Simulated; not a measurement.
# Magnetic state of hypothetical GdP2Os2 from several starts, part 2 of 2

A self-consistent run ends on one state, which hangs on the start. Several orders of hypothetical GdP2Os2 are therefore started and their energies compared.

Plane-wave spin-polarised DFT; first run at PBEsol with U = 7.8 eV on Gd f; each input names its own settings.

So far, largest site moment (μB): step 4 (order 1, typed as ferro +) 7.07.

## 5. Order 2, typed as antiferro q=(0,1/2,0) +−

Level of this step: PBEsol with U = 7.8 eV on Gd f; plane-wave spin-polarised DFT, collinear, default PAW files, self-consistent single point.

Wavevectors q are in fractions of the reciprocal vectors of the first cell as typed.

Now an order with opposed moments, at the same cutoff and smearing.

The cell is doubled to 10 atoms to hold this order.

input.yaml

```yaml
crystal:
  lattice:
    - [-2.02971071, 2.02971071, 4.77849496]
    - [4.05942142, -4.05942142, 9.55698992]
    - [2.02971071, 2.02971071, -4.77849496]
  atoms:
    - { symbol: Gd, position: [0.0, 0.0, 0.0], spin: 7.0 }
    - { symbol: Gd, position: [0.0, 0.5, 0.0], spin: -7.0 }
    - { symbol: P, position: [0.62634861, 0.313174305, 0.0] }
    - { symbol: P, position: [0.62634861, 0.813174305, 0.0] }
    - { symbol: P, position: [0.37365139, 0.186825695, 0.0] }
    - { symbol: P, position: [0.37365139, 0.686825695, 0.0] }
    - { symbol: Os, position: [0.25, 0.375, 0.5] }
    - { symbol: Os, position: [0.25, 0.875, 0.5] }
    - { symbol: Os, position: [0.75, 0.125, 0.5] }
    - { symbol: Os, position: [0.75, 0.625, 0.5] }
magnetization:
  spin_polarized: true
kpoints:
  mp_grid: { grid: [12, 6, 12] }
hamiltonian:
  xc: pbesol
  hubbard: { sites: [{ species: Gd, l: f, u_eff: 7.8 }] }
scf:
  occupations: { method: fermi_dirac, width: 0.1 }
  lower_state_search: "off"
checkpoint:
  write: ground.run
  compress: false
  write_wavefunctions: false
  write_every: 100000
```

On the command line:

```console
$ dft run input.yaml --threads 2 --pin off --max-ram 5120MiB --backend cpu --events-out ev --progress --plain --runs-dir out
```

Numbers of over 12 decimals in the logs are rounded to 6 here.

Log:

```text
Gd: projections on atomic orbitals take those of the free atom [Kr 4d10] 4f7 5s2 5p6 5d1 6s2, of charge +0.00 (hamiltonian.pseudopotentials.projection_atoms); the dataset's partial waves leave at most 2.5e-4 of an orbital's norm unspanned inside its sphere
P: projections on atomic orbitals take those of the free atom [Ne] 3s2 3p3, of charge +0.00 (hamiltonian.pseudopotentials.projection_atoms); the dataset's partial waves leave at most 1.0e-7 of an orbital's norm unspanned inside its sphere
Os: projections on atomic orbitals take those of the free atom [Kr 4d10 4f14] 5s2 5p6 5d6 6s2, of charge +0.00 (hamiltonian.pseudopotentials.projection_atoms); the dataset's partial waves leave at most 7.8e-5 of an orbital's norm unspanned inside its sphere
Engine: dft, aarch64-unknown-linux-gnu
Pseudopotentials: kind: paw
Pseudopotential: Gd, paw, valence charge 18, recommended cutoff 420 eV (normal), Gd.paw
Pseudopotential: P, paw, valence charge 5, recommended cutoff 420 eV (normal), P.paw
Pseudopotential: Os, paw, valence charge 16, recommended cutoff 420 eV (normal), Os.paw
Functional definition: PBEsol
  exchange = pbesol_x
  correlation = pbesol_c
Crystal: 10 atoms, lattice volume = 157.489 Å³
Basis set: ecut = 420 eV, 3105 PW (Γ)
Bands: 81, of which v1, the nominal top of the filled ones, is band 60 counted from 1 (59 counted from 0)
Symmetry: 4 space group operations
Space group: C2/m (ITA 12), of the structure as read, at distance tolerance 5.4e-5 Å
Magnetic group: BNS 12.63 (UNI 70), of the structure as read, at distance tolerance 5.4e-5 Å
k-points: 242 of 864
Non-local potential: Gd, projectors of the file, l = 0: 3, l = 1: 2, l = 2: 2, l = 3: 3
Non-local potential: P, projectors of the file, l = 0: 2, l = 1: 2, l = 2: 2
Non-local potential: Os, projectors of the file, l = 0: 3, l = 1: 2, l = 2: 2, l = 3: 1
PAW form: soft (Blöchl's): semilocal exchange-correlation on the pseudo side does not see the compensation charge
PAW frozen core: Gd, regenerated for the run's functional, and the local potential with it (the file was generated under x = pbe(κ = 0.804, μ = 0.219515), c = pbe(β = 0.066725))
PAW frozen core: P, regenerated for the run's functional, and the local potential with it (the file was generated under x = pbe(κ = 0.804, μ = 0.219515), c = pbe(β = 0.066725))
PAW frozen core: Os, regenerated for the run's functional, and the local potential with it (the file was generated under x = pbe(κ = 0.804, μ = 0.219515), c = pbe(β = 0.066725))
PAW one-centre angular grid: Gd, 590 points (default); XC on 64 Gauss nodes
PAW one-centre angular grid: P, 110 points (default); XC on 64 Gauss nodes
PAW one-centre angular grid: Os, 590 points (default); XC on 64 Gauss nodes
Initial density: superposition of atomic densities (chi_scale 0.1, normalization cell, long waves kept (reshape's long-wave potential 0.00 eV rms))
[...]
SCF iter   1: F=—  HF=-66424.092114 eV  |F-HF|=—  |Δ(HF+E_count)|=         —  Δρ=1.77e-1 (↑1.77e-1 ↓1.77e-1)  dr2=1.00e1  dr2_m=4.35e1  M=-0.000 μB ∫|m|=15.408 μB  β_m=1.00  ethr=3.10e-3  ⟨swp⟩=5.9  Hψ=150152  notcnv=0  defer=88
preconditioner: auto → Kerker (q_TF=auto, 2.607 Å⁻¹)  [metal: Δε(μ)=0.001 eV  Ē_g=10.585 eV  σ=0.100 eV  W_gap=0.00  n_scr=54 (ndim 8)  ℏωp=27.1 eV  f_vac=0.000  D(μ)=4.81/eV (n_scr^D=30)]
spin=Collinear: Kerker preconditioning applied to the charge; magnetization (m = ρ↑ − ρ↓) channel mixes plain (no charge-response kernel on spin).
SCF iter   2: F=—  HF=-66414.646312 eV  |F-HF|=—  |Δ(HF+E_count)|=    9.45e0  Δρ=2.58e-2 (↑2.58e-2 ↓2.57e-2)  dr2=3.03e0  dr2_m=2.11e-1  M=0.000 μB ∫|m|=14.871 μB  β_m=0.30  ethr=3.10e-3  ⟨swp⟩=2.7  Hψ=85384  notcnv=0  defer=696
SCF iter   3: F=—  HF=-66422.094512 eV  |F-HF|=—  |Δ(HF+E_count)|=    7.45e0  Δρ=1.25e-2 (↑1.25e-2 ↓1.25e-2)  dr2=3.64e-1  dr2_m=1.29e-1  M=0.000 μB ∫|m|=14.717 μB  β_m=0.30  ethr=2.52e-3  ⟨swp⟩=2.9  Hψ=71316  notcnv=0  defer=708
SCF iter   4: F=—  HF=-66425.243067 eV  |F-HF|=—  |Δ(HF+E_count)|=    3.15e0  Δρ=7.23e-3 (↑7.21e-3 ↓7.23e-3)  dr2=5.73e-2  dr2_m=6.49e-2  M=-0.000 μB ∫|m|=14.650 μB  β_m=0.30  ethr=3.04e-4  ⟨swp⟩=3.1  Hψ=83683  notcnv=0  defer=1810
SCF iter   5: F=—  HF=-66426.673259 eV  |F-HF|=—  |Δ(HF+E_count)|=    1.43e0  Δρ=4.73e-3 (↑4.73e-3 ↓4.73e-3)  dr2=5.74e-3  dr2_m=3.06e-2  M=-0.000 μB ∫|m|=14.612 μB  β_m=0.30  ethr=4.77e-5  ⟨swp⟩=3.3  Hψ=77605  notcnv=0  defer=1902
SCF iter   6: F=—  HF=-66427.361520 eV  |F-HF|=—  |Δ(HF+E_count)|=   6.88e-1  Δρ=3.11e-3 (↑3.11e-3 ↓3.11e-3)  dr2=8.78e-4  dr2_m=1.36e-2  M=-0.000 μB ∫|m|=14.585 μB  β_m=0.30  ethr=4.78e-6  ⟨swp⟩=2.4  Hψ=73596  notcnv=0  defer=2066
SCF iter   7: F=—  HF=-66427.702455 eV  |F-HF|=—  |Δ(HF+E_count)|=   3.41e-1  Δρ=1.99e-3 (↑1.99e-3 ↓1.99e-3)  dr2=2.65e-4  dr2_m=5.64e-3  M=-0.000 μB ∫|m|=14.563 μB  β_m=0.30  ethr=7.32e-7  ⟨swp⟩=2.8  Hψ=77193  notcnv=0  defer=2368
SCF iter   8: F=—  HF=-66427.871662 eV  |F-HF|=—  |Δ(HF+E_count)|=   1.69e-1  Δρ=1.28e-3 (↑1.28e-3 ↓1.28e-3)  dr2=3.17e-5  dr2_m=2.36e-3  M=-0.000 μB ∫|m|=14.546 μB  β_m=0.30  ethr=2.21e-7  ⟨swp⟩=3.1  Hψ=93345  notcnv=0  defer=2625
Mixer restart at iter 8: flushing history
spin-set hold released at iteration 8 (site moments contracting): the magnetisation degrees of freedom join the quasi-Newton model from the next iteration; the mixer history was flushed
SCF iter   9: F=—  HF=-66427.955828 eV  |F-HF|=—  |Δ(HF+E_count)|=   8.42e-2  Δρ=8.88e-4 (↑8.88e-4 ↓8.87e-4)  dr2=4.25e-5  dr2_m=1.12e-3  M=-0.000 μB ∫|m|=14.533 μB  β_m=0.65  ethr=2.64e-8  ⟨swp⟩=3.0  Hψ=92940  notcnv=0  defer=2843
SCF iter  10: F=—  HF=-66428.040399 eV  |F-HF|=—  |Δ(HF+E_count)|=   8.46e-2  Δρ=3.11e-4 (↑3.10e-4 ↓3.11e-4)  dr2=1.48e-4  dr2_m=1.11e-4  M=0.000 μB ∫|m|=14.496 μB  β_m=0.64  ethr=2.64e-8  ⟨swp⟩=3.8  Hψ=107204  notcnv=0  defer=2875
SCF iter  11: F=—  HF=-66428.040350 eV  |F-HF|=—  |Δ(HF+E_count)|=   4.86e-5  Δρ=8.68e-5 (↑8.68e-5 ↓8.68e-5)  dr2=4.77e-6  dr2_m=1.01e-5  M=-0.000 μB ∫|m|=14.495 μB  β_m=0.68  ethr=2.64e-8  ⟨swp⟩=2.2  Hψ=64437  notcnv=0  defer=2886
SCF iter  12: F=—  HF=-66428.040357 eV  |F-HF|=—  |Δ(HF+E_count)|=   7.24e-6  Δρ=4.67e-5 (↑4.66e-5 ↓4.67e-5)  dr2=6.29e-6  dr2_m=2.23e-6  M=-0.000 μB ∫|m|=14.493 μB  β_m=0.76  ethr=3.98e-9  ⟨swp⟩=2.2  Hψ=60363  notcnv=0  defer=2886
SCF iter  13: F=—  HF=-66428.040357 eV  |F-HF|=—  |Δ(HF+E_count)|=   9.98e-8  Δρ=1.45e-5 (↑1.45e-5 ↓1.45e-5)  dr2=8.37e-7  dr2_m=1.99e-7  M=0.000 μB ∫|m|=14.492 μB  β_m=0.88  ethr=3.98e-9  ⟨swp⟩=2.0  Hψ=57103  notcnv=0  defer=2886
```

It took 4.6 min on 2 threads of Arm Neoverse V2, shared host; peak memory 4.4 GiB.

Residual by cycle:

cycle, log10 residual and a bar from the least value:
```
        1        1.0 ##############################
        2        0.5 ############################
        3       -0.4 ########################
        4       -1.2 ####################
        5       -2.2 ################
        6       -3.1 #############
        8       -4.5 #######
        9       -4.4 #######
       10       -3.8 ##########
       11       -5.3 ###
       12       -5.2 ####
       13       -6.1
```

The run was cut off at its time limit.

After 13 cycles the residual stands at 8.4e-7.

## 6. Order 3, typed as antiferro q=(0,0,1/2) +−

The density is converged from the given moments; the state reached depends on that start.

The cell is doubled to 10 atoms to hold this order.

input.yaml, the sections that differ from step 5:

```yaml
crystal:
  lattice:
    - [-2.02971071, 2.02971071, 4.77849496]
    - [2.02971071, -2.02971071, 4.77849496]
    - [4.05942142, 4.05942142, -9.55698992]
  atoms:
    - { symbol: Gd, position: [0.0, 0.0, 0.0], spin: 7.0 }
    - { symbol: Gd, position: [0.0, 0.0, 0.5], spin: -7.0 }
    - { symbol: P, position: [0.62634861, 0.62634861, 0.0] }
    - { symbol: P, position: [0.62634861, 0.62634861, 0.5] }
    - { symbol: P, position: [0.37365139, 0.37365139, 0.0] }
    - { symbol: P, position: [0.37365139, 0.37365139, 0.5] }
    - { symbol: Os, position: [0.25, 0.75, 0.25] }
    - { symbol: Os, position: [0.25, 0.75, 0.75] }
    - { symbol: Os, position: [0.75, 0.25, 0.25] }
    - { symbol: Os, position: [0.75, 0.25, 0.75] }
kpoints:
  mp_grid: { grid: [12, 12, 6] }
# magnetization, hamiltonian, scf, checkpoint: as in step 5
```

Log:

```text
[...]
Crystal: 10 atoms, lattice volume = 157.489 Å³
Basis set: ecut = 420 eV, 3117 PW (Γ)
Bands: 81, of which v1, the nominal top of the filled ones, is band 60 counted from 1 (59 counted from 0)
Symmetry: 8 space group operations
[...]
k-points: 154 of 864
[...]
Starting moments: Σ|m| = 14 μB on 2 of 10 sites
[...]
Free energy (F): -66428.044163 eV
[...]
Internal energy: -66427.931388 eV  (E = F + TS)
E sigma→0 (E₀):  -66427.987776 eV
Entropy (-TS):   -0.112776 eV (-11.278 meV/atom)
Fermi energy:    18.932268 eV
[...]
Occupation matrices written to <dir>
[key lines of the parts left out:]
SCF converged after 15 iterations
Magnetization: 0.0000 μB (60.0000 up, 60.0000 down)
```

Run time: 3.4 min. Hardware: 2 threads; peak memory 3.1 GiB; 6.8 min of CPU time.

Site moment by atom:

```csv
atom,site moment (μB)
Gd1,7.08
Gd2,-7.08
P3,0.00
P4,0.00
P5,0.00
P6,0.00
Os7,0.00
Os8,0.00
Os9,0.00
Os10,0.00
```

The run ends antiferromagnetic, with moments up to 7.08 μB, 1.08 meV an atom below the first run in free energy.

## 7. Run 4 (antiferro q=(1/2,1/2,1/2) +−)

The density is converged from the given moments; the state reached depends on that start.

The cell is doubled to 10 atoms to hold this order.

This run holds the same structure in another cell (a 5.574 → 11.149 Å, b 5.574 → 9.557 Å, c 11.149 → 4.059 Å, α 137.3 → 90.0°, β 137.3 → 68.6°, γ 62.0 → 31.0°).

input.yaml, the sections that differ from step 6:

```yaml
crystal:
  lattice:
    - [-4.05942142, 4.05942142, 9.55698992]
    - [0.0, 0.0, 9.55698992]
    - [0.0, 4.05942142, 0.0]
  atoms:
    - { symbol: Gd, position: [0.0, 0.0, 0.0], spin: 7.0 }
    - { symbol: Gd, position: [0.5, 0.0, 0.0], spin: -7.0 }
    - { symbol: P, position: [0.0, 0.62634861, 0.0] }
    - { symbol: P, position: [0.5, 0.62634861, 0.0] }
    - { symbol: P, position: [0.0, 0.37365139, 0.0] }
    - { symbol: P, position: [0.5, 0.37365139, 0.0] }
    - { symbol: Os, position: [0.5, 0.75, 0.5] }
    - { symbol: Os, position: [0.0, 0.75, 0.5] }
    - { symbol: Os, position: [0.0, 0.25, 0.5] }
    - { symbol: Os, position: [0.5, 0.25, 0.5] }
kpoints:
  mp_grid: { grid: [6, 12, 12] }
# magnetization, hamiltonian, scf, checkpoint: as in step 6
```

Log:

```text
[...]
Crystal: 10 atoms, lattice volume = 157.489 Å³
Basis set: ecut = 420 eV, 3103 PW (Γ), FFT grids on a1−a2−a3, a2, a3
Bands: 81, of which v1, the nominal top of the filled ones, is band 60 counted from 1 (59 counted from 0)
Symmetry: 16 space group operations
[...]
k-points: 100 of 864
[...]
Starting moments: Σ|m| = 14 μB on 2 of 10 sites
[...]
Free energy (F): -66428.042329 eV
[...]
Internal energy: -66427.929726 eV  (E = F + TS)
E sigma→0 (E₀):  -66427.986027 eV
Entropy (-TS):   -0.112603 eV (-11.260 meV/atom)
Fermi energy:    18.930108 eV
[...]
Occupation matrices written to <dir>
[key lines of the parts left out:]
SCF converged after 15 iterations
Magnetization: 0.0000 μB (60.0000 up, 60.0000 down)
```

It took 86 s on 2 threads; peak memory 2 GiB; 2.7 min of CPU time.

The run ends antiferromagnetic, with moments up to 7.08 μB, 0.900 meV an atom below the first run in free energy.

## 8. The states side by side

Lowest of the starts tried; no proof of the ground state. Ranking, by row:

```csv
typed order,final state,order kept,energy over the lowest (meV an atom),energy (meV a magnetic atom),largest moment (μB),net moment (μB a cell),atoms
"antiferro q=(0,0,1/2) +-",antiferromagnetic,yes,0,0,7.083,0,10
"antiferro q=(1/2,1/2,1/2) +-",antiferromagnetic,yes,0.183,0.917,7.076,0,10
ferro +,ferromagnetic,yes,1.083,5.417,7.068,7.101,5
```

## 9. What came out

```json
{"lowest state found": "antiferromagnetic (typed antiferro q=(0,0,1/2) +−)", "largest site moment in that state": "7.08 μB", "net moment a cell in that state": "0 μB", "next state": "antiferromagnetic, 0.917 meV a magnetic atom higher"}
```

**Reading.** Of the runs that finished, the antiferromagnetic state from the start «antiferro q=(0,0,1/2) +−» lies lowest, with moments up to 7.08 μB, 0.92 meV a magnetic atom below the next, another antiferromagnetic state. The two lowest states lie so close that the mesh, the functional or spin–orbit coupling could swap them. The moments on Gd change by no more than 1 % between the orders, so they keep their size. Not in the ranking, since the run did not finish: «antiferro q=(0,1/2,0) +−». Over both relaxations the volume changed by -10.8 %. The shortest Gd–Gd distance went from 4.04 to 4.06 Å.

To bear in mind: Only free energies at a smearing of 0.1 eV are compared; with states at the Fermi level the differences shift at zero width. Only the starts of this study were tried; further patterns, canted and longer-period orders are not in the ranking. The program's own search for lower states was off in the run that this rests on. The 4f shell is half filled, so it carries no orbital moment to first order.

[Logs and program files are shortened in this print: banners, set-up blocks, solver, clock and traceback lines can be left out without a mark of their own.]

[Logs are printed without paths, hosts, clocks, repeated set-up lines and the standing remarks that a program may print on its own settings, such as how far it seeks lower states.]

[Hosts, paths, dates, database ids (printed as entryN), source tags and the programs' standing remarks are cut or masked in the printed files.]

[Where a cell is said to come from a database of computed structures, the database is the Materials Project.]
